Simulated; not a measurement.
# CdPS3 (C2/m): a many-body input that goes wrong, and its mend

Aim: the G0W0 gap of CdPS3 (C2/m). The first input has a fault.

Program: an electronic-structure code. Level of theory: G0W0 on LDA, plane waves, PAW; PAW set soft_1. Results are calculated unless marked as measured.

## 1. Set-up

The structure is monoclinic, space group C2/m (No. 12). Conventional cell: a = 6.112 Å, b = 10.588 Å, c = 6.714 Å, α = 90.00°, β = 107.34°, γ = 90.00°. Cd has 6 S at 2.67 to 2.68 Å nearest. Nearest to P lie 3 S at 2.03 Å and 1 P at 2.23 Å. Nearest to S lie 1 P at 2.03 Å and 2 Cd at 2.67 to 2.68 Å. S has 1 P at 2.03 Å and 2 Cd at 2.67 Å nearest. Farther neighbours and most contacts between anions are not listed.

The structure was relaxed with LDA. The runs that relaxed it are not among those shown.

## 2. First try

input.yaml reads:

```yaml
crystal:
  lattice:
    - [3.0560560242, -5.2941083876, -0.0068012988]
    - [3.0560560242, 5.2941083876, -0.0068012988]
    - [-1.9866565637, 0.0, 6.4138167793]
  atoms:
    - { symbol: Cd, position: [0.3322657876, 0.6677342124, 0.0] }
    - { symbol: Cd, position: [0.6677342124, 0.3322657876, 0.0] }
    - { symbol: P, position: [0.0566823249, 0.0566823249, 0.1739264256] }
    - { symbol: P, position: [0.9433176751, 0.9433176751, 0.8260735744] }
    - { symbol: S, position: [0.4036489818, 0.0852017262, 0.2628028807] }
    - { symbol: S, position: [0.9147982738, 0.5963510182, 0.7371971193] }
    - { symbol: S, position: [0.2349177967, 0.2349177967, 0.7408564285] }
    - { symbol: S, position: [0.7650822033, 0.7650822033, 0.2591435715] }
    - { symbol: S, position: [0.5963510182, 0.9147982738, 0.7371971193] }
    - { symbol: S, position: [0.0852017262, 0.4036489818, 0.2628028807] }
kpoints:
  mp_grid: { grid: [2, 2, 2] }
hamiltonian:
  xc: lda
  pseudopotentials: { kind: paw, paw: { folder: soft_1 }, xc_functional: pbe }
scf:
  occupations: { method: fixed }
gw:
  n_empty_bands: 336
  ecut_chi: 10
  qp_bands: [v3, c3]
  qp_kpoints: band_edges
  screening: { model: contour_deformation }
```

Command:

```bash
$ dft run input.yaml --threads 2 --pin off --max-ram 92160MiB --backend cuda --events-out ev --progress --plain --runs-dir out --devices 1 --max-vram 13GiB
```

Numbers of over 12 decimals in the logs are rounded to 6 here.

The program printed:

```text
GPUs: using 1 of 1 available (devices: 1).
Engine: dft, x86_64-unknown-linux-gnu
Pseudopotentials: kind: paw
Pseudopotential: Cd, paw, valence charge 20, recommended cutoff 420 eV (normal), soft_1/Cd.paw
Pseudopotential: P, paw, valence charge 5, recommended cutoff 420 eV (normal), soft_1/P.paw
Pseudopotential: S, paw, valence charge 6, recommended cutoff 420 eV (normal), soft_1/S.paw
Functional definition: SPW92
  exchange = slater_x
  correlation = pw_c
device memory: the entry about to start is reckoned to put 2.6 GiB on a device that reports 59.5 GiB free (of which the cap on the GPU budget leaves the run 13.0 GiB)
GPU FFT provider: cuFFT
GPU libraries: cuBLAS 13.8.2, cuFFT 12.4.0, cuSOLVER 12.3.4
Crystal: 10 atoms, lattice volume = 207.396 Å³
Basis set: ecut = 420 eV, 4025 PW (Γ)
Bands: 53, of which v1, the nominal top of the filled ones, is band 43 counted from 1 (42 counted from 0)
Symmetry: 4 space group operations
Space group: C2/m (ITA 12), of the structure as read, at distance tolerance 5.9e-5 Å
k-points: 6 of 8
Non-local potential: Cd, projectors of the file, l = 0: 3, l = 1: 2, l = 2: 2, l = 3: 1
Non-local potential: P, projectors of the file, l = 0: 2, l = 1: 2, l = 2: 1
Non-local potential: S, projectors of the file, l = 0: 2, l = 1: 2, l = 2: 1
PAW form: soft (Blöchl's): semilocal exchange-correlation on the pseudo side does not see the compensation charge
PAW frozen core: Cd, regenerated for the run's functional, and the local potential with it (the file was generated under x = pbe(κ = 0.804, μ = 0.219515), c = pbe(β = 0.066725))
PAW frozen core: P, regenerated for the run's functional, and the local potential with it (the file was generated under x = pbe(κ = 0.804, μ = 0.219515), c = pbe(β = 0.066725))
PAW frozen core: S, regenerated for the run's functional, and the local potential with it (the file was generated under x = pbe(κ = 0.804, μ = 0.219515), c = pbe(β = 0.066725))
PAW one-centre angular grid: Cd, 590 points (default); XC on 64 Gauss nodes
PAW one-centre angular grid: P, 110 points (default); XC on 64 Gauss nodes
PAW one-centre angular grid: S, 110 points (default); XC on 64 Gauss nodes
Initial density: superposition of atomic densities (chi_scale 0.1, normalization cell, long waves kept (reshape's long-wave potential 0.20 eV rms))
Initial wavefunctions: pseudopotential atomic-orbital guess
GPU buffer pool allocated for 91125 grid points (all kernels)
GPU transforms: local potential and band sums: pruned to the plane-wave sphere, on 45×45×45
Functional: x = slater, c = lda
SCF iter   1: F=—  HF=-22911.200587 eV  |F-HF|=—  |Δ(HF+E_count)|=         —  Δρ=4.83e-2  dr2=7.35e0  ethr=3.10e-3  ⟨swp⟩=6.2  Hψ=1410  notcnv=0  defer=41
preconditioner: auto → Resta (q_TF=auto, 2.356 Å⁻¹)  ε∞=4.8  [insulator: Δε(μ)=1.701 eV  Ē_g=11.138 eV  n_scr=42 (ndim 8)  ℏωp=21.6 eV  f_vac=0.014  ε∞_Penn≈4.8]
SCF iter   2: F=—  HF=-22909.263795 eV  |F-HF|=—  |Δ(HF+E_count)|=    1.94e0  Δρ=2.06e-2  dr2=1.06e0  ethr=3.10e-3  ⟨swp⟩=3.0  Hψ=781  notcnv=0  defer=44
SCF iter   3: F=—  HF=-22908.961058 eV  |F-HF|=—  |Δ(HF+E_count)|=   3.03e-1  Δρ=6.62e-3  dr2=9.80e-2  ethr=1.23e-3  ⟨swp⟩=3.0  Hψ=395  notcnv=0  defer=48
SCF iter   4: F=—  HF=-22908.940289 eV  |F-HF|=—  |Δ(HF+E_count)|=   2.08e-2  Δρ=1.56e-3  dr2=5.25e-3  ethr=1.14e-4  ⟨swp⟩=3.0  Hψ=537  notcnv=0  defer=48
SCF iter   5: F=—  HF=-22908.940194 eV  |F-HF|=—  |Δ(HF+E_count)|=   9.46e-5  Δρ=4.52e-4  dr2=9.20e-4  ethr=6.11e-6  ⟨swp⟩=3.8  Hψ=715  notcnv=0  defer=48
SCF iter   6: F=—  HF=-22908.940102 eV  |F-HF|=—  |Δ(HF+E_count)|=   9.25e-5  Δρ=1.60e-4  dr2=7.61e-5  ethr=1.07e-6  ⟨swp⟩=2.0  Hψ=405  notcnv=0  defer=48
SCF iter   7: F=—  HF=-22908.940130 eV  |F-HF|=—  |Δ(HF+E_count)|=   2.85e-5  Δρ=5.70e-5  dr2=6.73e-6  ethr=8.85e-8  ⟨swp⟩=2.3  Hψ=514  notcnv=0  defer=48
[...]
NSCF: frozen V_eff on 6 k-points
[...]
device memory: the entry about to start is reckoned to put 3.2 GiB on a device that reports 57.1 GiB free (of which the cap on the GPU budget leaves the run 13.0 GiB)
NSCF: frozen V_eff on 6 k-points
G₀W₀ screening: q 1/6
[... further progress lines ...]
device memory: the entry about to start is reckoned to put 1.1 GiB on a device that reports 60.8 GiB free (of which the cap on the GPU budget leaves the run 13.0 GiB)
NSCF: frozen V_eff on 1 k-points
device memory: the entry about to start is reckoned to put 1.1 GiB on a device that reports 60.8 GiB free (of which the cap on the GPU budget leaves the run 13.0 GiB)
NSCF: frozen V_eff on 1 k-points
device memory: the entry about to start is reckoned to put 1.1 GiB on a device that reports 60.8 GiB free (of which the cap on the GPU budget leaves the run 13.0 GiB)
NSCF: frozen V_eff on 1 k-points
SCF converged after 9 iterations
Free energy (F): -22908.940130 eV
Harris-Foulkes:  -22908.940130 eV  (|F-HF|=4.64e-8)
Internal energy: -22908.940130 eV  (E = F + TS)
E sigma→0 (E₀):  -22908.940130 eV
Fermi energy:    6.676874 eV
--- Per-component energies (eV) ---
  E_band       = -1031.326512
  E_kinetic    = 1664.511299
  E_local      = -10375.651189  (includes V_loc(G=0)·N_el)
  E_nonlocal   = 536.056269
  E_hartree    = 4677.617237
  E_xc         = -986.981130
  E_vxc        = -1015.136390  (∫ρ·V_xc dr)
  E_paw        = -12446.843991  (= ΣΔE_a)
  E_vpaw       = -1196.328069  (= ΣTr[D̂ρ^β])
  E_aug_tail   = 0.000545  (compensation charges beyond the density's cutoff)
  E_ewald      = -5980.336200
  E_core_change = 2.687028  (= ΣΔE_core)
  E_smearing   = -0.000000  (= −TS)
  E_closure    = 0.000000  (closes the sum)
  Σ components = -22908.940130   (vs F -22908.940130, Δ=0.00e0)
--- Band table (eV; the first three rows and the last of 6) ---
  k-point 0: bands = [... 39 lower, 5.5024, 5.6151, 6.1328, 6.1926, 8.4402, 9.7686, 9.9484, 10.1802, ... 6 higher]
  k-point 1: bands = [... 39 lower, 5.4383, 5.5365, 6.2592, 6.2621, 9.0725, 9.4500, 10.0924, 10.2945, ... 6 higher]
  k-point 2: bands = [... 39 lower, 5.5380, 5.6626, 5.9385, 6.4284, 9.4357, 9.5604, 9.9260, 10.0037, ... 6 higher]
  k-point 5: bands = [... 39 lower, 5.2059, 5.7887, 6.1095, 6.3146, 9.5443, 9.6699, 10.0301, 10.1467, ... 6 higher]
--- G₀W₀: contour deformation, 7 samples at zero and on the imaginary axis and 1 off it, 8 q-points, 336 empty bands' worth ---
  eigenvalues of the whole cell's RPA ε∞ on this k-mesh (on a slab, of 1 + 4πα/V) = 6.1388, 9.5106, 9.5178; static W/v taken at q = 0 is 0.117062
  gw.qp_kpoints: band_edges: 6 of 6 stored k-points solved, in 1 pass; an edge of the gap read off the rows below is read off those points alone
    ik  band        ε_KS         Σx   Σc(E_QP)       V_xc       Z   E_QP_lin       E_QP  E_QP is
     0    41      5.6151   -18.6324     2.9401   -15.7137  0.7980     5.6364     5.6364  root
     0    42      6.1328   -19.4992     2.7720   -16.7312  0.8039     6.1368     6.1368  root
     0    43      6.1926   -19.5984     2.7601   -16.8534  0.8053     6.2078     6.2078  root
     0    44      8.4402    -9.9410    -3.5059   -15.0045  0.8180    10.0335     9.9978  root
     0    45      9.7686    -9.6614    -3.8624   -15.1086  0.8082    11.4027    11.3533  root
     0    46      9.9484    -8.1667    -3.7081   -13.3043  0.8097    11.4135    11.3779  root
     1    41      5.5365   -18.7344     2.9783   -15.7258  0.7973     5.5062     5.5062  root
     1    42      6.2592   -19.5713     2.7189   -16.8811  0.8063     6.2879     6.2879  root
     1    43      6.2621   -19.5984     2.7321   -16.8996  0.8055     6.2955     6.2955  root
     1    44      9.0725   -10.3349    -3.5160   -15.4672  0.8128    10.7325    10.6887  root
     1    45      9.4500    -9.3122    -3.7357   -14.5427  0.8117    10.9831    10.9448  root
     1    46     10.0924    -8.7558    -3.8069   -14.0593  0.8065    11.6322    11.5889  root
     2    41      5.6626   -18.4374     2.9346   -15.4973  0.7973     5.6572     5.6572  root
     2    42      5.9385   -18.8961     2.6532   -16.2650  0.8040     5.9605     5.9606  root
[...]
5    42      6.1095   -18.7710     2.5354   -16.3070  0.8066     6.1808     6.1809  root
     5    43      6.3146   -19.4705     2.8651   -16.5443  0.8031     6.2535     6.2535  root
     5    44      9.5443    -9.4082    -3.5575   -14.6307  0.8157    11.2553    11.2093  root
     5    45      9.6699    -9.6979    -3.6774   -14.8552  0.8084    11.1903    11.1497  root
     5    46     10.0301    -9.7907    -3.7534   -15.0251  0.8037    11.5544    11.5111  root
```

The job ended after 10 s (1 × NVIDIA H100 80GB HBM3 (shared by 6 runs) with 2 threads of AMD EPYC 7R13 (Zen 3), shared host; peak memory 1.3 GiB; 15 s of CPU time).

Q: What is the fault?

The run ended normally, though the input holds a fault or crude settings.

The fault: screening cutoff of 10 eV. Nearly all local fields and short-range correlation are left out.

It printed a gap of 3.32 eV, which is an artefact of the settings.

## 3. A better input

Now the one-shot GW correction: screening in the RPA, then the self-energy of the levels asked for. This step takes PAW set soft_1 files.

input.yaml, as its differences from that of step 2:

```diff
@@ -17,3 +17,3 @@
 kpoints:
-  mp_grid: { grid: [2, 2, 2] }
+  mp_grid: { grid: [4, 4, 2] }
 hamiltonian:
@@ -24,4 +24,4 @@
 gw:
-  n_empty_bands: 336
-  ecut_chi: 10
+  n_empty_bands: 402
+  ecut_chi: 90
   qp_bands: [v3, c3]
```

The program printed:

```text
GPUs: using 1 of 1 available (devices: 1).
[...]
GPU FFT provider: cuFFT
GPU libraries: cuBLAS 13.8.2, cuFFT 12.4.0, cuSOLVER 12.3.4
Crystal: 10 atoms, lattice volume = 207.396 Å³
Basis set: ecut = 420 eV, 4025 PW (Γ)
Bands: 53, of which v1, the nominal top of the filled ones, is band 43 counted from 1 (42 counted from 0)
[... 1 set-up line as in the run before ...]
[...]
k-points: 14 of 32
[...]
GPU buffer pool allocated for 91125 grid points (all kernels)
[...]
SCF iter   1: F=—  HF=-22911.362419 eV  |F-HF|=—  |Δ(HF+E_count)|=         —  Δρ=4.82e-2  dr2=7.33e0  ethr=3.10e-3  ⟨swp⟩=6.1  Hψ=3324  notcnv=0  defer=105
[...]
SCF iter   9: F=-22909.104734 eV  HF=-22909.104734 eV  |F-HF|=4.30e-9  |Δ(HF+E_count)|=   1.26e-7  Δρ=2.10e-6  dr2=1.43e-8  ethr=1.16e-10  ⟨swp⟩=15.4  Hψ=3585  notcnv=0
SCF 1 converged in 9 iterations: F = -22909.104734 eV  dr2 = 1.43e-8
[...]
0    41      5.6029   -18.4854     2.3533   -15.7164  0.7504     5.1843     5.1872  root
     0    42      6.1208   -19.3310     2.2125   -16.7353  0.7573     5.7356     5.7376  root
     0    43      6.1803   -19.4139     2.1797   -16.8577  0.7577     5.8018     5.8038  root
     0    44      8.4396   -10.2216    -3.9719   -15.0040  0.7906     9.2569     9.2501  root
     0    45      9.7666    -9.8515    -4.3679   -15.1141  0.7714    10.6736    10.6612  root
     0    46      9.9494    -8.2634    -4.2656   -13.3069  0.7774    10.7360    10.7272  root
     1    41      5.5259   -18.6436     2.4689   -15.7348  0.7484     5.0827     5.0860  root
     1    42      6.2472   -19.3989     2.1460   -16.8853  0.7588     5.8777     5.8795  root
[...]
13    43      6.2995   -19.2913     2.3209   -16.5480  0.7550     5.8744     5.8770  root
    13    44      9.5446    -9.6185    -4.1640   -14.6344  0.7885    10.4052    10.3964  root
    13    45      9.6633    -9.7596    -4.2347   -14.8491  0.7691    10.5294    10.5181  root
    13    46     10.0227    -9.8442    -4.3335   -15.0249  0.7640    10.8824    10.8699  root
[key lines of the parts left out:]
SCF converged after 9 iterations
Free energy (F): -22909.104734 eV
Fermi energy:    6.662226 eV
```

Run time: 44 s. Hardware: 1 × NVIDIA H100 80GB HBM3 (shared by 6 runs) with 2 threads; peak memory 1.9 GiB; 61 s of CPU time.

This step gave:

```yaml
bands_summed: 445
rpa_eps_infinity_on_this_mesh_eigenvalues: 4.994, 7.297, 7.304
plane_waves_in_the_screening_matrix: 409
q_points_in_the_mesh: 32
g0w0_gap_on_the_mesh: 2.975 eV
k_of_the_valence_top: -0.5, -0.5, 0
k_of_the_conduction_bottom: 0, 0, 0
starting_gap_on_the_mesh: 1.777 eV
z_at_the_valence_top: 0.7582
z_at_the_conduction_bottom: 0.7906
least_direct_g0w0_gap_on_the_computed_points: 3.446 eV
```

The gap on the mesh goes from 1.78 eV to 2.98 eV, a correction of +1.20 eV. Between the two edge states, bare exchange in place of the xc potential would open the gap by 7.35 eV, and correlation takes back 6.15 eV.

## 4. Outcome

| Quantity | Value |
| --- | --- |
| first try | converged after 10 s |
| better run | G0W0 gap on the mesh 2.98 eV (4×4×2 mesh, 402 empty bands, screening to 90 eV, PAW set soft_1 files) |

The second run differs in: mesh, empty bands and screening cutoff (eV). Bands and cutoff are finite, so the gap is not at the basis limit. The miss can reach some tenths of an eV and take either sign; the mesh is an error of its own. The 4×4×2 mesh is coarse for this cell (its supercell is 13 Å along the shortest edge). The RPA ε∞ on it, from the LDA start, is 4.99 and 7.30; such meshes misread the long-range screening, most where the gap is narrow. The many-body steps are scalar-relativistic: spin-orbit coupling is not in them.

[Paths, hosts, dates, memory and timing lines, banners, echoed tables and standing remarks are left out of the program output.]

[Logs are printed without paths, hosts, clocks, repeated set-up lines and the standing remarks that a program may print on its own settings, such as how far it seeks lower states.]

[Runs of the session that timed out or met a known fault of the program may be left out.]

[Cells called generated may have been cut or substituted from an entry of the Crystallography Open Database or the Materials Project.]

[Hosts, paths, dates, database ids (printed as entryN), source tags and the programs' standing remarks are cut or masked in the printed files.]
